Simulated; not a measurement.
## BP (F-43m):P_B, thermodynamic levels from a 54-atom cell

Wanted: the transition levels of a antisite in BP (F-43m), from a cell of 54 host atoms with 1 B taken out and 1 P put in.

Main program and level: unnamed code; place-levels on r2SCAN runs: charge-transition levels and formation energies with image-charge correction and potential alignment at the atomic sites.

## 1. Set-up

The cell holds 54 atoms: 26 B and 28 P. Cell: a = 9.623 Å, b = 9.623 Å, c = 9.623 Å, α = 60.0°, β = 60.0°, γ = 60.0°. It derives from BP (space group F-43m). Nearest the centre at fractional (0.667, 0.333, 0.667): P47 at 0.00 Å, P40 at 1.96 Å, P22 at 1.96 Å, P24 at 1.96 Å, P28 at 1.96 Å, B43 at 3.21 Å, B35 at 3.21 Å, B11 at 3.21 Å.

As a file:

```xyz
54
Lattice="0.0000 6.8048 6.8048 6.8048 0.0000 6.8048 6.8048 6.8048 0.0000" Properties=species:S:1:pos:R:3 pbc="T T T"
B     0.0000    0.0000    0.0000
P     3.4024    3.4024    3.4024
B     2.2683    2.2683    0.0000
P     5.6707    5.6707    3.4024
B     4.5365    4.5365    0.0000
P     7.9389    7.9389    3.4024
B     2.2683    0.0000    2.2683
P     5.6707    3.4024    5.6707
B     4.5365    2.2683    2.2683
P     7.9389    5.6707    5.6707
B     6.8048    4.5365    2.2683
P    10.2072    7.9389    5.6707
B     4.5365    0.0000    4.5365
P     7.9389    3.4024    7.9389
B     6.8048    2.2683    4.5365
P    10.2072    5.6707    7.9389
B     9.0731    4.5365    4.5365
P    12.4755    7.9389    7.9389
B     0.0000    2.2683    2.2683
P     3.4024    5.6707    5.6707
B     2.2683    4.5365    2.2683
P     5.6707    7.9389    5.6707
B     4.5365    6.8048    2.2683
P     7.9389   10.2072    5.6707
B     2.2683    2.2683    4.5365
P     5.6707    5.6707    7.9389
B     4.5365    4.5365    4.5365
P     7.9389    7.9389    7.9389
B     6.8048    6.8048    4.5365
P    10.2072   10.2072    7.9389
B     4.5365    2.2683    6.8048
P     7.9389    5.6707   10.2072
B     6.8048    4.5365    6.8048
P    10.2072    7.9389   10.2072
B     9.0731    6.8048    6.8048
P    12.4755   10.2072   10.2072
B     0.0000    4.5365    4.5365
P     3.4024    7.9389    7.9389
B     2.2683    6.8048    4.5365
P     5.6707   10.2072    7.9389
B     4.5365    9.0731    4.5365
P     7.9389   12.4755    7.9389
B     2.2683    4.5365    6.8048
P     5.6707    7.9389   10.2072
B     4.5365    6.8048    6.8048
P     7.9389   10.2072   10.2072
P     6.8048    9.0731    6.8048
P    10.2072   12.4755   10.2072
B     4.5365    4.5365    9.0731
P     7.9389    7.9389   12.4755
B     6.8048    6.8048    9.0731
P    10.2072   10.2072   12.4755
B     9.0731    9.0731    9.0731
P    12.4755   12.4755   12.4755
```

Screening for the image-charge correction: ε∞ = 9.31, ε0 = 9.42, computed on the host (DFPT, PBEsol, on the r2SCAN cell), and a cell off the functional's own equilibrium shifts the ionic part.

The cell's shortest repeat is 9.6 Å.

## 2. The runs of each charge state

A transition level is the Fermi level at which two charge states cost the same, so each charge needs its own total energy, at its own relaxed structure.

Random displacements of about 0.05 Å break the site symmetry at the start, so that the relaxation can reach a distorted minimum if there is one. Forces are taken on a 2×2×2 shifted mesh. The cell holds 2 electrons more than the neutral one, with a uniform background that keeps it neutral on the whole.

The sampling was tested on the host first: at the k-points planned (1x1x1 shifted 0.25 0.25 0.25) its energy lies 0.152 eV an atom from the dense-mesh value, so the final energies take a denser sampling.

One of the inputs; charge, spin and start change from state to state.

qm2.relax/input.yaml

```yaml
crystal:
  lattice:
    - [0.0, 2.26826757, 2.26826757]
    - [2.26826757, 0.0, 2.26826757]
    - [2.26826757, 2.26826757, 0.0]
  atoms:
    - { symbol: B, position: [0.0, 0.0, 0.0] }
    - { symbol: P, position: [0.75, 0.75, 0.75] }
  supercell: [3, 3, 3]
  defects: [{ substitution: { at: 46, symbol: P } }]
total_charge: -2
basis:
  ecutwfc: 500
  xc_grid: 2
hamiltonian:
  xc: r2scan
kpoints:
  mp_grid: { grid: [2, 2, 2], shift: [0.5, 0.5, 0.5] }
scf:
  occupations: { method: fixed }
  max_iter: 60
output:
  forces: true
  charged_corrections: { epsilon: 9.31, static_epsilon: 9.42 }
relax:
  f_tol: 0.02
  max_steps: 80
  random_displacement: { amplitude: 0.05, seed: 5100 }
checkpoint:
  write: "../qm2.relax.run"
  compress: false
  write_wavefunctions: true
  write_every: 100000
```

Command:

```bash
dft run input.yaml --threads 4 --pin off --max-ram 7536MiB --backend cpu --events-out ev --progress --plain --runs-dir out
```

The run of this state that the levels use, under r2SCAN:

qm2.point/input.yaml

```yaml
crystal:
  checkpoint: "../qm2.relax.run"
  host: checkpoint
total_charge: -2
basis:
  ecutwfc: 500
  xc_grid: 2
hamiltonian:
  xc: r2scan
kpoints:
  mp_grid: { grid: [2, 2, 2], shift: [0.5, 0.5, 0.5] }
scf:
  occupations: { method: fixed }
  max_iter: 60
output:
  forces: true
  eigenvalues: true
  charged_corrections:
    epsilon: 9.31
    static_epsilon: 9.42
    defect_position: [0.666667, 0.333333, 0.666667]
  eigenstates: { localisation: true }
  populations: true
checkpoint:
  read: "../qm2.relax.run"
  write: "../qm2.point.run"
  compress: false
  write_wavefunctions: false
  write_every: 100000
```

Relaxations under r2SCAN at a 2×2×2 shifted mesh; times on 4 threads of Arm Neoverse V1, shared host:

```csv
charge,moment (μB),occupations,outcome,steps,largest displacement against the far atoms (Å),time
−2,0,fixed,converged,9,0.31,4.2 min
−1,1,fixed,converged,10,0.21,13 min
0,0,fixed,converged,6,0.23,2.9 min
+1,1,fixed,converged,6,0.21,7.3 min
+2,0,fixed,converged,5,0.19,2.3 min
−2,2,fixed,converged,8,0.21,9.9 min
0,2,fixed,converged,10,0.23,13 min
```

Single points under r2SCAN at a 2×2×2 shifted mesh; times on 4 threads of Arm Neoverse V1, shared host:

```csv
charge,moment (μB),occupations,outcome,time
−2,0,fixed,converged,27 s
−1,1,fixed,converged,68 s
0,0,fixed,converged,32 s
+1,1,fixed,converged,60 s
+2,0,fixed,converged,31 s
−2,2,fixed,converged,63 s
0,2,fixed,converged,69 s
```

Distances (Å) from P47 to the nearest atoms after relaxation with r2SCAN:

```csv
charge,moment (μB),1.,2.,3.,4.,5.,6.
−2,0,P 2.12,P 2.12,P 2.16,P 2.35,B 3.16,B 3.16
−2,2,P 2.16,P 2.17,P 2.17,P 2.20,B 3.21,B 3.21
−1,1,P 2.14,P 2.14,P 2.17,P 2.26,B 3.16,B 3.16
0,0,P 2.17,P 2.17,P 2.17,P 2.17,B 3.18,B 3.18
0,2,P 2.13,P 2.13,P 2.16,P 2.25,B 3.18,B 3.18
+1,1,P 2.16,P 2.16,P 2.16,P 2.16,B 3.21,B 3.21
+2,0,P 2.15,P 2.15,P 2.15,P 2.15,B 3.23,B 3.23
```

## 3. Placing the levels, r2SCAN

A charged cell interacts with its images and the background, and its potential has another zero than the host's. place-levels removes the first by a point-charge model, screened by the static dielectric constant since the ions have relaxed around the charge, and the second by comparing potentials at atoms far from the defect.

The host is a run of the defect-free crystal in the same cutoffs, grids and k-points, so that basis and sampling errors cancel in part in the differences. The host is run in a cell of 2 atoms on a matching mesh. Its band edges are searched through the zone by a band path, so the gap is smaller than, or equal to, that on the mesh. Chemical potentials are energies per atom of B (alpha-rhombohedral (B12)) and P (black phosphorus), run with the same functional and cutoff.

levels.point.yaml

```yaml
host:
  run: host.point.run
states: [qm2.point.run, qm1_M1.point.run, q0.point.run, qp1_M1.point.run, qp2.point.run, qm2_M2.point.run, q0_M2.point.run]
geometry_from:
  qm2.point.run: qm2.relax.run
  qm1_M1.point.run: qm1_M1.relax.run
  q0.point.run: q0.relax.run
  qp1_M1.point.run: qp1_M1.relax.run
  qp2.point.run: qp2.relax.run
  qm2_M2.point.run: qm2_M2.relax.run
  q0_M2.point.run: q0_M2.relax.run
  host.point.run: host.relax.run
chemical_potentials:
  B:
    energy: -156.553983
    dataset: "<sha256 of the dataset>"
  P:
    energy: -759.163824
    dataset: <sha256 of the dataset>
epsilon: 9.31
static_epsilon: 9.42
vertical:
  - { from: qm2.point.run, to: qm2.point_neutral.run }
  - { from: qm1_M1.point.run, to: qm1_M1.point_neutral.run }
  - { from: qp1_M1.point.run, to: qp1_M1.point_neutral.run }
  - { from: qp2.point.run, to: qp2.point_neutral.run }
  - { from: qm2_M2.point.run, to: qm2_M2.point_neutral.run }
```

Command:

```bash
dft place-levels levels.point.yaml -- --threads 4 --pin off --max-ram 7536MiB
```

Numbers of over 12 decimals in the logs are rounded to 6 here.

The log of the run:

```text
[... repeated set-up lines and file paths are left out, and long positions are rounded to six places ...]
(+2/+1) 0.612 eV above the valence edge, 0.796 eV under the conduction edge
(+1/0) 1.102 eV above the valence edge, 0.307 eV under the conduction edge
(0/-1) 1.496 eV above the valence edge (+2.046 eV without the band-filling correction), in the conduction band; not on the lower envelope
(-1/-2) 1.458 eV above the valence edge (+2.512 eV without the band-filling correction), in the conduction band; not on the lower envelope
(0/-2) 1.477 eV above the valence edge (+2.279 eV without the band-filling correction), in the conduction band: charges between them are lowest nowhere
formation energy of charge +2: +2.213 eV with the Fermi level at the valence edge
formation energy of charge +1: +2.825 eV with the Fermi level at the valence edge
formation energy of charge 0: +3.926 eV with the Fermi level at the valence edge
formation energy of charge -1: +5.422 eV with the Fermi level at the valence edge
formation energy of charge -2: +6.880 eV with the Fermi level at the valence edge
vertical -2 to 0: no energy, since no alignment is typed
  the change from vertical[0].from (qm2.point.run) to vertical[0].to (qm2.point_neutral.run): by its potential at epsilon 9.31 it stands at 0.619 0.277 0.619, with an rms radius of about 2.9 Å (1.7 1.6 1.7 Å across the planes of the cell's vectors); [...]
vertical -1 to 0: no energy, since no alignment is typed
  the change from vertical[1].from (qm1_M1.point.run) to vertical[1].to (qm1_M1.point_neutral.run): by its potential at epsilon 9.31 it stands at 0.622 0.289 0.611, with an rms radius of about 2.7 Å (1.6 1.6 1.5 Å across the planes of the cell's vectors); [...]
vertical +1 to 0: no energy, since no alignment is typed
  the change from vertical[2].from (qp1_M1.point.run) to vertical[2].to (qp1_M1.point_neutral.run): by its potential at epsilon 9.31 it stands at 0.622 0.290 0.622, with an rms radius of about 3.9 Å (2.2 2.2 2.2 Å across the planes of the cell's vectors); [...]
vertical +2 to 0: no energy, since no alignment is typed
  the change from vertical[3].from (qp2.point.run) to vertical[3].to (qp2.point_neutral.run): by its potential at epsilon 9.31 it stands at 0.623 0.289 0.623, with an rms radius of about 3.7 Å (2.1 2.1 2.1 Å across the planes of the cell's vectors); [...]
vertical -2 to 0: no energy, since no alignment is typed
  the change from vertical[4].from (qm2_M2.point.run) to vertical[4].to (qm2_M2.point_neutral.run): by its potential at epsilon 9.31 it stands at 0.614 0.281 0.614, with an rms radius of about 3.2 Å (1.9 1.9 1.9 Å across the planes of the cell's vectors); [...]
  edges by r2scan, gap 1.408 eV; the host is sampled to repeats of 19.25 Å
  the defect's cells are sampled to repeats of 19.25 Å, like sampling
  charge +2: -25369.4576 eV with its correction of +1.289 eV, at epsilon 9.42, aligned at sites: +0.1295 eV, mean over 19 atomic sites at or beyond 4.81 Å from the defect at [0.6667, 0.3333, 0.6667], with +0.000000 for the charge's moments and without [...]
  charge +1: -25359.5960 eV with its correction of +0.436 eV, at epsilon 9.42, aligned at sites: +0.1785 eV, mean over 19 atomic sites at or beyond 4.81 Å from the defect at [0.6667, 0.3333, 0.6667], with +0.000000 for the charge's moments and without [...]
  charge 0: +0.000 eV for its dipole among its images, +0.000 omitted
  charge -1: -25337.9491 eV with its correction of -0.030 eV, at epsilon 9.42, aligned at sites: +0.2877 eV, mean over 19 atomic sites at or beyond 4.81 Å from the defect at [0.6667, 0.3333, 0.6667], with +0.000000 for the charge's moments and without [...]
  charge -2: -25326.1877 eV with its correction of +0.343 eV, at epsilon 9.42, aligned at sites: +0.3435 eV, mean over 19 atomic sites at or beyond 4.81 Å from the defect at [0.6667, 0.3333, 0.6667], with +0.000000 for the charge's moments and without [...]
  charge 0: states[6] (q0_M2.point.run) stands 0.464 eV higher, with a moment of 2.00 μB against 0.00
  charge -2: states[5] (qm2_M2.point.run) stands 0.097 eV higher, with a moment of 2.00 μB against 0.00
  of states[4] (qp2.point.run): it parts from the run at its places by a charge that spreads by about 2.1 Å along one vector (1.4 Å or more is wide), by its potential at epsilon 9.31, taken for that of held ions (one typed too small widens it), where the cell [...]
  of states[3] (qp1_M1.point.run): it parts from the run at its places by a charge that spreads by about 2.2 Å along one vector (1.4 Å or more is wide), by its potential at epsilon 9.31, taken for that of held ions (one typed too small widens it), where the [...]
  of states[2] (q0.point.run): its alignment with the host at atomic sites is doubtful: the mean over the far sites moves by -0.0839 eV from their farther parts to their nearer, more than 0.05 eV. [...]
  of states[1] (qm1_M1.point.run): it parts from the run at its places by a charge that spreads by about 1.6 Å along one vector (1.4 Å or more is wide), by its potential at epsilon 9.31, taken for that of held ions (one typed too small widens it), where the [...]
  of states[0] (qm2.point.run): it parts from the run at its places by a charge that spreads by about 1.7 Å along one vector (1.4 Å or more is wide), by its potential at epsilon 9.31, taken for that of held ions (one typed too small widens it), where the cell [...]
  of states[6] (q0_M2.point.run): its moments are held at its close (magnetization.spin_locking), by a field of 0.171 eV a Bohr magneton, and its energy and levels are of the state that this holds: a run that lets them go can end lower; band_overlap_at_count; [...]
  of states[5] (qm2_M2.point.run): it parts from the run at its places by a charge that spreads by about 1.9 Å along one vector (1.4 Å or more is wide), by its potential at epsilon 9.31, taken for that of held ions (one typed too small widens it), where the [...]
  of vertical[0].from (qm2.point.run): band_overlap_at_count; of the run under geometry_from: band_overlap_at_count; [...]
  of vertical[1].from (qm1_M1.point.run): band_overlap_at_count; stability_check_not_made; of the run under geometry_from: band_overlap_at_count; [...]
  of vertical[2].from (qp1_M1.point.run): stability_check_not_made; [...]
  of vertical[3].from (qp2.point.run): it parts from the run at its places by a charge that spreads by about 2.1 Å along one vector (1.4 Å or more is wide), by its potential at epsilon 9.31, taken for that of held ions (one typed too small widens it), where [...]
  of vertical[4].from (qm2_M2.point.run): band_overlap_at_count; stability_check_not_made; of the run under geometry_from: band_overlap_at_count; [...]
```

Run time: 0.85 s. Hardware: 4 threads of Arm Neoverse V1, shared host.

Under r2SCAN the gap is 1.41 eV, (+2/+1) 0.61, (+1/0) 1.10, (0/−1) 1.50 (outside the gap) (with band filling), (−1/−2) 1.46 (outside the gap) (with band filling) eV.

Levels between the charges placed, in eV above the valence top:

```csv
,gap (eV),(+2/+1),(+1/0),(0/−1),(−1/−2)
r2SCAN,1.41,0.61,1.10,1.50,1.46
```

Corrections by state:

```csv
charge,moment (μB),image terms and alignment (eV),band filling (eV),ε used,"over the lowest of its charge, as the program ranks them, band filling apart (eV)"
+2,0.0,1.289,-,9.42,0.000
+1,1.0,0.436,-,9.42,0.000
0,0.0,0.000,-,-,0.000
−1,1.0,-0.030,-0.550,9.42,0.000
−2,0.0,0.343,-1.604,9.42,0.000
0,2.0,0.000,-,-,0.464
−2,2.0,0.307,-,9.42,0.097
```

The charged structures listed were also run neutral, and place-levels reads from each pair, by the potential or the spins, how wide the charge is by which they differ; that can be the carrier of either run.

```csv
charge,rms radius (Å),spread where it is widest against the cell (Å),wide from (Å),reading
+2,3.7,2.13,1.36,wide
+1,3.9,2.25,1.36,wide
−1,2.7,1.57,1.36,wide
−2,2.9,1.69,1.36,wide
```

The neutral runs of these pairs need not share the spin of the lowest neutral state, and very wide values only mean spread over the cell.

From the program's caveats on the states, each cut to its opening words:

- charge +2: it parts from the run at its places by a charge that spreads by about 2.1 Å along one vector (1.4 Å or more is wide), by its potential at epsilon 9.31, taken [...]
- charge +2: its alignment with the host at atomic sites is doubtful: the mean over the far sites moves by -0.1710 eV from their farther parts to their nearer, more than [...]
- charge +1 (1 μB): it parts from the run at its places by a charge that spreads by about 2.2 Å along one vector (1.4 Å or more is wide), by its potential at epsilon 9.31, taken [...]
- charge +1 (1 μB): its alignment with the host at atomic sites is doubtful: the mean over the far sites moves by -0.1155 eV from their farther parts to their nearer, more than [...]
- charge +1 (1 μB), −1 (1 μB), 0 (2 μB), −2 (2 μB): flagged: stability check not made
- charge 0: its alignment with the host at atomic sites is doubtful: the mean over the far sites moves by -0.0839 eV from their farther parts to their nearer, more than [...]
- charge −1 (1 μB): it parts from the run at its places by a charge that spreads by about 1.6 Å along one vector (1.4 Å or more is wide), by its potential at epsilon 9.31, taken [...]
- charge −1 (1 μB): a band-filling correction moves a carrier to the host's band edge, which changes its energy by -0.550 eV
- charge −1 (1 μB), −2, 0 (2 μB), −2 (2 μB): filled levels lie above empty ones at the fixed electron count
- charge −2: it parts from the run at its places by a charge that spreads by about 1.7 Å along one vector (1.4 Å or more is wide), by its potential at epsilon 9.31, taken [...]
- charge −2: a band-filling correction moves a carrier to the host's band edge, which changes its energy by -1.604 eV
- charge 0 (2 μB): its moments are held at its close (magnetization.spin_locking), by a field of 0.171 eV a Bohr magneton, and its energy and levels are of the state that this [...]
- charge −2 (2 μB): it parts from the run at its places by a charge that spreads by about 1.9 Å along one vector (1.4 Å or more is wide), by its potential at epsilon 9.31, taken [...]

The host's formation energy from the elements is -0.485 eV per atom; it sets how far the chemical potentials can move.

Limit set by the element alone; other compounds of these elements are not counted. Chemical potentials from the elements' reference states: B 0.00 eV, P -0.97 eV. Formation energies (B-rich), with the Fermi level at the valence top and at the conduction bottom (gap 1.41 eV):

```csv
charge,at valence top (eV),at conduction bottom (eV),correction included (eV)
+2,3.18,6.00,1.29
+1,3.79,5.20,0.44
0,4.90,4.90,0.00
−1,6.39,4.98,-0.58
−2,7.85,5.03,-1.26
```

```json
{"Fermi level (eV)": "0.00", "lowest formation energy (eV)": "3.18"}
{"Fermi level (eV)": "0.13", "lowest formation energy (eV)": "3.44"}
{"Fermi level (eV)": "0.26", "lowest formation energy (eV)": "3.69"}
{"Fermi level (eV)": "0.38", "lowest formation energy (eV)": "3.95"}
{"Fermi level (eV)": "0.51", "lowest formation energy (eV)": "4.21"}
{"Fermi level (eV)": "0.64", "lowest formation energy (eV)": "4.43"}
{"Fermi level (eV)": "0.77", "lowest formation energy (eV)": "4.56"}
{"Fermi level (eV)": "0.90", "lowest formation energy (eV)": "4.69"}
{"Fermi level (eV)": "1.02", "lowest formation energy (eV)": "4.82"}
{"Fermi level (eV)": "1.15", "lowest formation energy (eV)": "4.90"}
{"Fermi level (eV)": "1.28", "lowest formation energy (eV)": "4.90"}
{"Fermi level (eV)": "1.41", "lowest formation energy (eV)": "4.90"}
```

(Part 1 of 2 ends here.)

[Logs are printed without paths, hosts, clocks, repeated set-up lines and the standing remarks that a program may print on its own settings, such as how far it seeks lower states.]

[Hosts, paths, dates, database ids (printed as entryN), source tags and the programs' standing remarks are cut or masked in the printed files.]

[Where a table of states has a column of steps, it counts the stored structures, which are thinned; the runs took as many ionic steps or more.]

[A defect's name tells the site on which it was built; relaxed atoms can leave that site.]

[For some hosts the program warned that the k-mesh of the response run may be too coarse for force constants and the static dielectric constant; such warnings are not shown here.]
